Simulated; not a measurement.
Records of electronic-structure calculations.

```
! title: Li2Se (Fm-3m): relaxing the cell for a phonon run
! method: DFT LDA, scalar-relativistic, plane waves, PAW
! program: unnamed code
! settings of one run: cutoff 420 eV, 8×8×8 k-mesh, fixed occupations
! cost: 3 runs, 3.2 s in all on 4 threads of Arm Neoverse V2, shared host (the runs of this entry)
! space group after relaxation (within 0.01 Å): Fm-3m
! lattice constant a: 5.849 Å
! lattice constant b: 5.849 Å
! lattice constant c: 5.849 Å
! volume per atom: 16.7 Å³
! gap on the k-mesh: 2.74 eV
CELL_PARAMETERS angstrom
0.00000 2.92446 2.92446
2.92446 0.00000 2.92446
2.92446 2.92446 0.00000
ATOMIC_POSITIONS crystal
Li 0.25000 0.25000 0.25000
Li 0.75000 0.75000 0.75000
Se 0.00000 0.00000 0.00000
```

[Logs are printed without paths, hosts, clocks, repeated set-up lines and the standing remarks that a program may print on its own settings, such as how far it seeks lower states.]

[Hosts, paths, dates, database ids (printed as entryN), source tags and the programs' standing remarks are cut or masked in the printed files.]
